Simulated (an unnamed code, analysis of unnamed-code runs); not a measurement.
**V_Cl in SrCl2 (Fm-3m), charge 0**

How does the lattice of SrCl2 (Fm-3m) respond to V_Cl at charge 0, and which states lie at the filling edge? The model is a cell of 48 host atoms with 1 Cl taken out.

Program: the unnamed code. Level of theory: plane-wave PAW DFT, r2SCAN; relaxation and single points of a defect supercell. Results are calculated unless marked as measured.

## Step 1: The structure

The cell holds 47 atoms: 16 Sr and 31 Cl. Its edges and angles: a = 12.115 Å, b = 12.115 Å, c = 12.115 Å, α = 109.5°, β = 109.5°, γ = 109.5°. It derives from SrCl2 (space group Fm-3m). Nearest the centre at fractional (0.500, 0.500, 0.250): Sr11 at 3.03 Å, Sr16 at 3.03 Å, Sr10 at 3.03 Å, Sr7 at 3.03 Å, Cl47 at 3.50 Å, Cl43 at 3.50 Å, Cl46 at 3.50 Å, Cl37 at 3.50 Å.

Known beforehand: the electronic dielectric constant, 3.02, and the static one, 7.80, from a response run on this crystal (DFPT, PBEsol) at that run's own cell.

The cell's shortest repeat is 12.1 Å.

The total moment is held at 1 μB.

## Step 2: Geometry, r2SCAN

Random displacements of about 0.05 Å break the site symmetry at the start, so that the relaxation can reach a distorted minimum if there is one. Forces are taken at the zone centre alone. The electron count is odd, so at least one spin is unpaired; this run locks the moment at 1 μB.

The input, q0_M1.relax_smeared/input.yaml:

```yaml
crystal:
  lattice:
    - [-6.99445456, 6.99445456, 6.99445456]
    - [6.99445456, -6.99445456, 6.99445456]
    - [6.99445456, 6.99445456, -6.99445456]
  atoms:
    - { symbol: Sr, position: [0.0, 0.0, 0.0] }
    - { symbol: Sr, position: [0.0, 0.25, 0.75] }
    - { symbol: Sr, position: [0.0, 0.5, 0.5] }
    - { symbol: Sr, position: [0.0, 0.75, 0.25] }
    - { symbol: Sr, position: [0.25, 0.0, 0.75] }
    - { symbol: Sr, position: [0.25, 0.25, 0.5] }
    - { symbol: Sr, position: [0.25, 0.5, 0.25] }
    - { symbol: Sr, position: [0.25, 0.75, 0.0] }
    - { symbol: Sr, position: [0.5, 0.0, 0.5] }
    - { symbol: Sr, position: [0.5, 0.25, 0.25] }
    - { symbol: Sr, position: [0.5, 0.5, 0.0] }
    - { symbol: Sr, position: [0.5, 0.75, 0.75] }
    - { symbol: Sr, position: [0.75, 0.0, 0.25] }
    - { symbol: Sr, position: [0.75, 0.25, 0.0] }
    - { symbol: Sr, position: [0.75, 0.5, 0.75] }
    - { symbol: Sr, position: [0.75, 0.75, 0.5] }
    - { symbol: Cl, position: [0.0, 0.0, 0.25] }
    - { symbol: Cl, position: [0.0, 0.25, 0.0] }
    - { symbol: Cl, position: [0.0, 0.5, 0.75] }
    - { symbol: Cl, position: [0.0, 0.75, 0.5] }
    - { symbol: Cl, position: [0.25, 0.0, 0.0] }
    - { symbol: Cl, position: [0.25, 0.25, 0.75] }
    - { symbol: Cl, position: [0.25, 0.5, 0.5] }
    - { symbol: Cl, position: [0.25, 0.75, 0.25] }
    - { symbol: Cl, position: [0.5, 0.0, 0.75] }
    - { symbol: Cl, position: [0.5, 0.25, 0.5] }
    - { symbol: Cl, position: [0.5, 0.5, 0.25] }
    - { symbol: Cl, position: [0.5, 0.75, 0.0] }
    - { symbol: Cl, position: [0.75, 0.0, 0.5] }
    - { symbol: Cl, position: [0.75, 0.25, 0.25] }
    - { symbol: Cl, position: [0.75, 0.5, 0.0] }
    - { symbol: Cl, position: [0.75, 0.75, 0.75] }
    - { symbol: Cl, position: [0.0, 0.0, 0.75] }
    - { symbol: Cl, position: [0.0, 0.25, 0.5] }
    - { symbol: Cl, position: [0.0, 0.5, 0.25] }
    - { symbol: Cl, position: [0.0, 0.75, 0.0] }
    - { symbol: Cl, position: [0.25, 0.0, 0.5] }
    - { symbol: Cl, position: [0.25, 0.25, 0.25] }
    - { symbol: Cl, position: [0.25, 0.5, 0.0] }
    - { symbol: Cl, position: [0.25, 0.75, 0.75] }
    - { symbol: Cl, position: [0.5, 0.0, 0.25] }
    - { symbol: Cl, position: [0.5, 0.25, 0.0] }
    - { symbol: Cl, position: [0.5, 0.5, 0.75] }
    - { symbol: Cl, position: [0.5, 0.75, 0.5] }
    - { symbol: Cl, position: [0.75, 0.0, 0.0] }
    - { symbol: Cl, position: [0.75, 0.25, 0.75] }
    - { symbol: Cl, position: [0.75, 0.5, 0.5] }
    - { symbol: Cl, position: [0.75, 0.75, 0.25] }
  supercell: [1, 1, 1]
  defects: [{ vacancy: 26 }]
basis:
  ecutwfc: 500
  xc_grid: 2
hamiltonian:
  xc: r2scan
kpoints:
  mp_grid: { grid: [1, 1, 1] }
magnetization:
  spin_polarized: true
  initial_magnetization: 1
  spin_locking: { lock_magnetization: hard }
scf:
  occupations: { method: fermi_dirac, width: 0.01 }
  max_iter: 60
output:
  forces: true
  charged_corrections: { epsilon: 3.02, static_epsilon: 7.8 }
relax:
  f_tol: 0.01
  max_steps: 80
  random_displacement: { amplitude: 0.05, seed: 8 }
checkpoint:
  write: "../q0_M1.relax_smeared.run"
  compress: false
  write_wavefunctions: true
  write_every: 100000
```

The run is started by

```sh
dft run input.yaml --threads 4 --pin off --max-ram 7536MiB --backend cpu --events-out ev --progress --plain --runs-dir out
```

Numbers of over 12 decimals in the logs are rounded to 6 here.

The program printed:

```text
[... repeated set-up lines and file paths are left out, and long positions are rounded to six places ...]
Warning: This run holds its total moment fixed (magnetization.spin_locking.lock_magnetization: hard) and mixes its density by anderson or broyden (scf.mixing.algorithm, typed or taken by auto). [...]
Engine: dft, x86_64-unknown-linux-gnu
Pseudopotentials: kind: paw
Pseudopotential: Sr, paw, valence charge 10, recommended cutoff 500 eV (meta_gga), Sr.paw
Pseudopotential: Cl, paw, valence charge 7, recommended cutoff 500 eV (meta_gga), Cl.paw
Functional definition: r2SCAN
  parameter k0 = 0.174
  parameter k1 = 0.065
  parameter a1 = 4.9479
  exchange = r2scan_x(k0 = k0, k1 = k1, a1 = a1)
  correlation = r2scan_c
Crystal: 47 atoms, lattice volume = 1368.742 Å³
Basis set: ecut = 500 eV, 34881 PW (Γ), exchange–correlation on 180×180×180 points (8 copies of the dense FFT grid, shifted against one another)
Bands: 236, of which v1, the nominal top of the filled ones, is band 189 counted from 1 (188 counted from 0)
Symmetry: 1 space group operations
k-points: 1
Non-local potential: Sr, projectors of the file, l = 0: 3, l = 1: 2, l = 2: 2
Non-local potential: Cl, projectors of the file, l = 0: 2, l = 1: 2, l = 2: 2
PAW form: soft (Blöchl's): semilocal exchange-correlation on the pseudo side does not see the compensation charge
PAW frozen core: Sr, regenerated for the run's functional (the file was generated under x = pbe(κ = 0.804, μ = 0.219515), c = pbe(β = 0.066725))
PAW frozen core: Cl, regenerated for the run's functional (the file was generated under x = pbe(κ = 0.804, μ = 0.219515), c = pbe(β = 0.066725))
PAW one-centre angular grid: Sr, 302 points (default); XC on 160 Gauss nodes
PAW one-centre angular grid: Cl, 302 points (default); XC on 160 Gauss nodes
Initial density: superposition of atomic densities (chi_scale 0.1, normalization cell, long waves kept (reshape's long-wave potential 0.17 eV rms))
Starting moments: Σ|m| = 1 μB on 47 of 47 sites
Initial wavefunctions: pseudopotential atomic-orbital guess
Functional: x = r2scan, c = r2scan; τ floored in thin density (d = 2e-4 eV/Å³)
SCF iter   1: F=—  HF=-90616.800424 eV  |F-HF|=—  |Δ(HF+E_count)|=         —  Δρ=1.97e-2 (↑1.96e-2 ↓1.97e-2)  dr2=3.76e1  dr2_τ=3.98e-1  dr2_m=3.05e-2  M=1.000 μB ∫|m|=1.033 μB  β_m=1.20  ethr=3.10e-3  ⟨swp⟩=13.0  Hψ=3170  notcnv=0  defer=24
preconditioner: auto → Resta (q_TF=auto, 2.201 Å⁻¹)  ε∞=4.8  [insulator: Δε(μ)=1.351 eV  Ē_g=7.067 eV  σ=0.010 eV  W_gap=1.00  n_scr=248 (ndim 8)  ℏωp=13.7 eV  f_vac=0.014  D(μ)=0.00/eV (n_scr^D=0)  ε∞_Penn≈4.8]
spin=Collinear: Resta preconditioning applied to the charge; magnetization (m = ρ↑ − ρ↓) channel mixes plain (no charge-response kernel on spin).
SCF iter   2: F=—  HF=-90609.781386 eV  |F-HF|=—  |Δ(HF+E_count)|=    7.02e0  Δρ=1.30e-2 (↑1.30e-2 ↓1.30e-2)  dr2=1.81e1  dr2_τ=4.22e-2  dr2_m=6.43e-4  M=1.000 μB ∫|m|=1.077 μB  β_m=1.20  ethr=3.10e-3  ⟨swp⟩=4.0  Hψ=759  notcnv=0  defer=82  κ⁻¹=1.0e0(r=1)
SCF iter   3: F=—  HF=-90603.206699 eV  |F-HF|=—  |Δ(HF+E_count)|=    6.57e0  Δρ=4.44e-3 (↑4.32e-3 ↓4.44e-3)  dr2=2.32e0  dr2_τ=1.61e-2  dr2_m=1.87e-3  M=1.000 μB ∫|m|=1.042 μB  β_m=1.20  ethr=3.10e-3  ⟨swp⟩=5.5  Hψ=815  notcnv=0  defer=82  κ⁻¹=3.2e-2(r=2)
SCF iter   4: F=—  HF=-90602.805788 eV  |F-HF|=—  |Δ(HF+E_count)|=   4.01e-1  Δρ=3.45e-3 (↑3.45e-3 ↓3.41e-3)  dr2=9.21e-1  dr2_τ=7.72e-3  dr2_m=3.97e-4  M=1.000 μB ∫|m|=1.046 μB  β_m=1.20  ethr=6.14e-4  ⟨swp⟩=4.0  Hψ=976  notcnv=0  defer=87  κ⁻¹=9.0e-3(r=3)
SCF iter   5: F=—  HF=-90602.736303 eV  |F-HF|=—  |Δ(HF+E_count)|=   6.95e-2  Δρ=1.11e-3 (↑1.11e-3 ↓1.10e-3)  dr2=8.47e-2  dr2_τ=1.05e-3  dr2_m=7.62e-4  M=1.000 μB ∫|m|=1.043 μB  β_m=1.20  ethr=2.44e-4  ⟨swp⟩=5.0  Hψ=874  notcnv=0  defer=87  κ⁻¹=1.1e-3(r=4)
SCF iter   6: F=—  HF=-90602.750902 eV  |F-HF|=—  |Δ(HF+E_count)|=   1.46e-2  Δρ=8.03e-4 (↑7.97e-4 ↓8.03e-4)  dr2=4.02e-2  dr2_τ=3.76e-4  dr2_m=8.21e-5  M=1.000 μB ∫|m|=1.038 μB  β_m=1.20  ethr=2.25e-5  ⟨swp⟩=4.0  Hψ=632  notcnv=0  defer=87  κ⁻¹=4.4e-4(r=5)
SCF iter   7: F=—  HF=-90602.772076 eV  |F-HF|=—  |Δ(HF+E_count)|=   2.12e-2  Δρ=2.83e-4 (↑2.76e-4 ↓2.83e-4)  dr2=4.90e-3  dr2_τ=5.52e-5  dr2_m=9.58e-5  M=1.000 μB ∫|m|=1.037 μB  β_m=1.20  ethr=1.07e-5  ⟨swp⟩=4.5  Hψ=656  notcnv=0  defer=87  κ⁻¹=1.1e-4(r=6)
SCF iter   8: F=—  HF=-90602.775864 eV  |F-HF|=—  |Δ(HF+E_count)|=   3.79e-3  Δρ=2.20e-4 (↑2.20e-4 ↓2.20e-4)  dr2=2.03e-3  dr2_τ=3.89e-5  dr2_m=3.22e-6  M=1.000 μB ∫|m|=1.036 μB  β_m=1.20  ethr=1.30e-6  ⟨swp⟩=3.0  Hψ=588  notcnv=0  defer=87  κ⁻¹=1.8e-5(r=7)
SCF iter   9: F=—  HF=-90602.775450 eV  |F-HF|=—  |Δ(HF+E_count)|=   4.14e-4  Δρ=7.59e-5 (↑6.96e-5 ↓7.59e-5)  dr2=2.64e-4  dr2_τ=5.93e-6  dr2_m=9.04e-6  M=1.000 μB ∫|m|=1.037 μB  β_m=1.20  ethr=5.39e-7  ⟨swp⟩=3.0  Hψ=631  notcnv=0  defer=87  κ⁻¹=6.4e-6(r=8)
SCF iter  10: F=—  HF=-90602.775837 eV  |F-HF|=—  |Δ(HF+E_count)|=   3.87e-4  Δρ=3.44e-5 (↑3.26e-5 ↓3.44e-5)  dr2=2.97e-5  dr2_τ=1.34e-6  dr2_m=3.07e-7  M=1.000 μB ∫|m|=1.036 μB  β_m=1.20  ethr=7.00e-8  ⟨swp⟩=2.5  Hψ=728  notcnv=0  defer=87  κ⁻¹=1.5e-6(r=8)
SCF iter  11: F=—  HF=-90602.775890 eV  |F-HF|=—  |Δ(HF+E_count)|=   5.27e-5  Δρ=2.26e-5 (↑2.26e-5 ↓2.22e-5)  dr2=1.25e-5  dr2_τ=5.66e-7  dr2_m=7.52e-8  M=1.000 μB ∫|m|=1.036 μB  β_m=1.20  ethr=7.88e-9  ⟨swp⟩=2.5  Hψ=604  notcnv=0  defer=87  κ⁻¹=3.5e-6(r=8)
SCF iter  12: F=—  HF=-90602.775928 eV  |F-HF|=—  |Δ(HF+E_count)|=   3.86e-5  Δρ=5.50e-6 (↑5.50e-6 ↓5.26e-6)  dr2=8.94e-7  dr2_τ=3.06e-8  dr2_m=6.80e-8  M=1.000 μB ∫|m|=1.036 μB  β_m=1.20  ethr=6.63e-10  ⟨swp⟩=2.5  Hψ=1600  notcnv=0  κ⁻¹=1.2e-6(r=8)
SCF iter  13: F=-90602.775927 eV  HF=-90602.775928 eV  |F-HF|=1.93e-7  |Δ(HF+E_count)|=   8.14e-7  Δρ=2.22e-6 (↑2.09e-6 ↓2.22e-6)  dr2=2.11e-7  dr2_τ=5.52e-9  dr2_m=6.11e-9  M=1.000 μB ∫|m|=1.036 μB  ethr=2.37e-10  ⟨swp⟩=4.0  Hψ=1236  notcnv=0
SCF 1 converged in 13 iterations: F = -90602.775927 eV  dr2 = 2.11e-7
  greatest PAW one-centre occupation: 0.988 electrons in one spin orbital (limit 2), on the Sr atom at site 6 (counted from 0), in its partial waves of l = 0
relax step   1: F+E_penalty+E_count = -90602.77592747 eV  Δ(F+E_penalty+E_count) = +0.000e0 eV  max|allowed force component| = 2.719e-1 eV/Å  Δτ_max = 0.0000 Å  (13 SCF iters, dr2 threshold 2.50e-6 eV, accepted)
[... the SCF cycles and remarks between the steps are left out from here to the last step ...]
relax step   2: F+E_penalty+E_count = -90602.95255692 eV  Δ(F+E_penalty+E_count) = -1.766e-1 eV  max|allowed force component| = 1.621e-1 eV/Å  Δτ_max = 0.1012 Å  (9 SCF iters, dr2 threshold 4.62e-6 eV, accepted)
relax step   3: F+E_penalty+E_count = -90602.99195758 eV  Δ(F+E_penalty+E_count) = -3.940e-2 eV  max|allowed force component| = 5.723e-3 eV/Å  Δτ_max = 0.0377 Å  (8 SCF iters, dr2 threshold 1.64e-6 eV, accepted)
iter 1 solved again at ethr=1.06e-10 eV; its pass at ethr=3.10e-3 eV (dr2=4.01e-7 eV) is discarded
SCF iter   1: F=—  HF=-90602.991957 eV  |F-HF|=—  |Δ(HF+E_count)|=         —  Δρ=2.78e-6 (↑2.78e-6 ↓2.68e-6)  dr2=4.01e-7  dr2_τ=5.39e-9  dr2_m=4.19e-9  M=1.000 μB ∫|m|=1.038 μB  β_m=1.20  ethr=1.06e-10  ⟨swp⟩=1.0  Hψ=1469  notcnv=0  defer=86
SCF iter   2: F=—  HF=-90602.991957 eV  |F-HF|=—  |Δ(HF+E_count)|=   7.23e-8  Δρ=2.02e-6 (↑2.01e-6 ↓2.02e-6)  dr2=2.41e-7  dr2_τ=2.47e-9  dr2_m=2.53e-10  M=1.000 μB ∫|m|=1.038 μB  β_m=1.20  ethr=1.06e-10  ⟨swp⟩=2.5  Hψ=553  notcnv=0  defer=86  κ⁻¹=1.0e0(r=1)
SCF iter   3: F=—  HF=-90602.991958 eV  |F-HF|=—  |Δ(HF+E_count)|=   3.06e-7  Δρ=7.69e-7 (↑7.69e-7 ↓7.62e-7)  dr2=5.54e-8  dr2_τ=4.95e-10  dr2_m=9.04e-10  M=1.000 μB ∫|m|=1.038 μB  β_m=1.20  ethr=2.65e-11  ⟨swp⟩=2.5  Hψ=1443  notcnv=0  κ⁻¹=8.7e-2(r=2)
SCF iter   4: F=-90602.991958 eV  HF=-90602.991958 eV  |F-HF|=5.20e-8  |Δ(HF+E_count)|=   1.88e-8  Δρ=3.96e-7 (↑3.67e-7 ↓3.96e-7)  dr2=1.30e-8  dr2_τ=5.06e-11  dr2_m=3.28e-10  M=1.000 μB ∫|m|=1.038 μB  ethr=1.47e-11  ⟨swp⟩=4.0  Hψ=1079  notcnv=0
SCF 4 converged in 4 iterations: F = -90602.991958 eV  dr2 = 1.30e-8
relax step   4: F+E_penalty+E_count = -90602.99195769 eV  Δ(F+E_penalty+E_count) = -1.047e-7 eV  max|allowed force component| = 5.605e-3 eV/Å  Δτ_max = 0.0000 Å  (4 SCF iters, accepted)
NSCF: frozen V_eff on 1 k-points
the band table was solved once a step of the walk had ended and its energy, with any forces and stress, was formed, with the checks that follow a solve (2380 applications of the Hamiltonian). They found nothing against the state; [...]
iter 1 solved again at ethr=3.50e-12 eV; its pass at ethr=3.10e-3 eV (dr2=1.32e-8 eV) is discarded
SCF iter   1: F=—  HF=-90602.991958 eV  |F-HF|=—  |Δ(HF+E_count)|=         —  Δρ=3.95e-7 (↑3.66e-7 ↓3.95e-7)  dr2=1.30e-8  dr2_τ=4.94e-11  dr2_m=3.26e-10  M=1.000 μB ∫|m|=1.038 μB  β_m=1.20  ethr=3.50e-12  ⟨swp⟩=2.5  Hψ=1559  notcnv=0
SCF iter   2: F=-90602.991958 eV  HF=-90602.991958 eV  |F-HF|=2.91e-10  |Δ(HF+E_count)|=   4.45e-8  Δρ=2.67e-7 (↑2.67e-7 ↓2.62e-7)  dr2=8.26e-9  dr2_τ=1.90e-11  dr2_m=2.86e-11  M=1.000 μB ∫|m|=1.038 μB  ethr=3.44e-12  ⟨swp⟩=4.0  Hψ=965  notcnv=0
SCF 5 converged in 2 iterations: F = -90602.991958 eV  dr2 = 8.26e-9
NSCF: frozen V_eff on 1 k-points
the band table was solved once a step of the walk had ended and its energy, with any forces and stress, was formed, with the checks that follow a solve (1730 applications of the Hamiltonian). They found nothing against the state; [...]
SCF converged after 2 iterations
Stability not checked: this state was not tested for a lower state beside it, because the mixer in use, unlike msr1, does not test its closes by its own steps (another_mixer; see scf.mixing.algorithm and scf.lower_state_search)
Magnetization: 1.0000 μB (189.0000 up, 188.0000 down)
Absolute magnetization: 1.0371 μB (∫|ρ↑−ρ↓|, with the PAW one-centre terms)
Spin contamination: 0.0007 ħ² per cell (⟨S²⟩ above its minimum at these occupations)
Per-site moments (μB) at R_I (Å): [(0.000852659, 1.245135), (0.00085365, 1.246631), (0.000859569, 1.245749), [... 44 left out ...]
Free energy (F): -90602.991958 eV
Harris-Foulkes:  -90602.991958 eV  (|F-HF|=2.91e-10)
Internal energy: -90602.991958 eV  (E = F + TS)
E sigma→0 (E₀):  -90602.991958 eV
Fermi energy:    7.365486 (↑ 7.665998, ↓ 5.187239) eV
--- Per-component energies (eV) ---
  E_band       = -2666.470803
  E_kinetic    = 8923.662194
  E_local      = -19126.210546  (includes V_loc(G=0)·N_el)
  E_nonlocal   = 4095.661731
  E_hartree    = 5318.095503
  E_xc         = -5865.290284
  E_vxc        = -7044.938572  (∫ρ·V_xc dr)
  E_paw        = -64113.858059  (= ΣΔE_a)
  E_vpaw       = -521.369838  (= ΣTr[D̂ρ^β])
  E_aug_tail   = 0.001096  (compensation charges beyond the density's cutoff)
  E_vtau       = 370.532070  (kinetic-family band-sum trace: ∫τ·v_τ [+ j·A + Jᵃ·Aᵃ] dr)
  E_ewald      = -19828.488397
  E_core_change = -6.565195  (= ΣΔE_core)
  E_smearing   = -0.000000  (= −TS)
  E_closure    = 0.000000  (closes the sum)
  Σ components = -90602.991958   (vs F -90602.991958, Δ=0.00e0)
--- Forces (eV/Å), atoms counted from 1 ---
  atom   1  Sr    -0.00227040    -0.00153905    -0.00550403
  atom   2  Sr    -0.00293271    -0.00278463    -0.00287637
  [... 4 atoms left out ...]
  atom   7  Sr     0.00401226     0.00166785     0.00020928
  [... 2 atoms left out ...]
  atom  10  Sr     0.00064504    -0.00318315     0.00216676
  atom  11  Sr    -0.00023223     0.00389323    -0.00224049
  [... 4 atoms left out ...]
  atom  16  Sr    -0.00131888    -0.00145096     0.00061040
  [... 20 atoms left out ...]
  atom  37  Cl    -0.00272202    -0.00276382     0.00267106
  atom  38  Cl    -0.00084921     0.00085661    -0.00482904
  [... 2 atoms left out ...]
  atom  41  Cl     0.00140576     0.00009291    -0.00251308
  [... 1 atom left out ...]
  atom  43  Cl    -0.00560682    -0.00177333    -0.00050051
  [... 2 atoms left out ...]
  atom  46  Cl     0.00098973     0.00369440     0.00000220
  atom  47  Cl     0.00305367     0.00152928     0.00281557
  max |Σ_I F_I| component: 2.98e-4 eV/Å
--- Band table (eV) ---
  k-point 0 ↑: bands = ["-31.3636", "-31.3619", "-31.3616", "-31.3614", [... 228 left out ...] "10.4405", "10.7559", "10.7559", "10.7562"]
  k-point 0 ↓: bands = ["-31.3629", "-31.3612", "-31.3609", "-31.3607", [... 228 left out ...] "10.4610", "10.7666", "10.7666", "10.7667"]
--- Relaxed structure (4 steps of the walk, 4 accepted, 0 SCFs on fresh bases) ---
  F+E_penalty+E_count = -90602.99195769 eV   max|allowed force component| = 5.605e-3 eV/Å
  atoms:
    - { symbol: Sr, position: [0.000767, 0.000410, 0.000159] }
    - { symbol: Sr, position: [0.000629, 0.249909, 0.750605] }
    [... 4 atoms left out ...]
    - { symbol: Sr, position: [0.250587, 0.499720, 0.249945] }
    [... 2 atoms left out ...]
    - { symbol: Sr, position: [0.500013, 0.249734, 0.249950] }
    - { symbol: Sr, position: [0.499856, 0.499676, -0.000259] }
    [... 4 atoms left out ...]
    - { symbol: Sr, position: [0.749708, 0.749494, 0.499786] }
    [... 20 atoms left out ...]
    - { symbol: Cl, position: [0.253854, 0.253292, 0.250085] }
    - { symbol: Cl, position: [0.254048, 0.499910, 0.003569] }
    [... 2 atoms left out ...]
    - { symbol: Cl, position: [0.500252, 0.254046, 0.004041] }
    [... 1 atom left out ...]
    - { symbol: Cl, position: [0.500190, 0.746269, 0.496538] }
    [... 2 atoms left out ...]
    - { symbol: Cl, position: [0.745934, 0.499595, 0.495605] }
    - { symbol: Cl, position: [0.745697, 0.745217, 0.249647] }
```

It took 44 s on 4 threads of AMD EPYC 9R45, shared host; peak memory 3.1 GiB; 2.8 min of CPU time.

Step by step:

| step | energy less that of the first step (eV) | largest force component (eV/Å) |
| --- | --- | --- |
| 1 | 0.0000 | 0.2719 |
| 2 | -0.1766 | 0.1621 |
| 3 | -0.2160 | 0.0057 |
| 4 | -0.2160 | 0.0056 |

The atoms that moved most (Å, from the sites as typed, ahead of the random displacement, the mean shift of all atoms taken out):

| atom | dx | dy | dz | length |
| --- | --- | --- | --- | --- |
| Cl47 | -0.003 | -0.001 | -0.059 | 0.059 |
| Cl46 | -0.002 | -0.058 | 0.001 | 0.058 |
| Cl41 | 0.058 | 0.000 | 0.003 | 0.058 |
| Cl38 | -0.001 | 0.052 | 0.004 | 0.053 |
| Cl37 | 0.000 | 0.003 | 0.051 | 0.051 |
| Cl43 | -0.049 | 0.002 | 0.001 | 0.049 |
| Cl30 | -0.006 | -0.010 | 0.006 | 0.013 |
| Cl29 | -0.007 | 0.004 | -0.010 | 0.012 |

The largest force component ends at 0.0056 eV/Å, within the tolerance of 0.01 eV/Å. The energy fell by 0.22 eV, counted from the randomly displaced start.

Neighbours of the ideal centre at the end:

| atom | distance (Å) |
| --- | --- |
| Sr7 | 3.020 |
| Sr16 | 3.025 |
| Sr11 | 3.030 |
| Sr10 | 3.032 |
| Cl47 | 3.436 |
| Cl46 | 3.441 |
| Cl41 | 3.442 |
| Cl38 | 3.443 |
| Cl43 | 3.446 |
| Cl37 | 3.448 |

[end of part 1 of 2]

[Logs are printed without paths, hosts, clocks, repeated set-up lines and the standing remarks that a program may print on its own settings, such as how far it seeks lower states.]

[Hosts, paths, dates, database ids (printed as entryN), source tags and the programs' standing remarks are cut or masked in the printed files.]

[A defect's name tells the site on which it was built; relaxed atoms can leave that site.]

[For some hosts the program warned that the k-mesh of the response run may be too coarse for force constants and the static dielectric constant; such warnings are not shown here.]
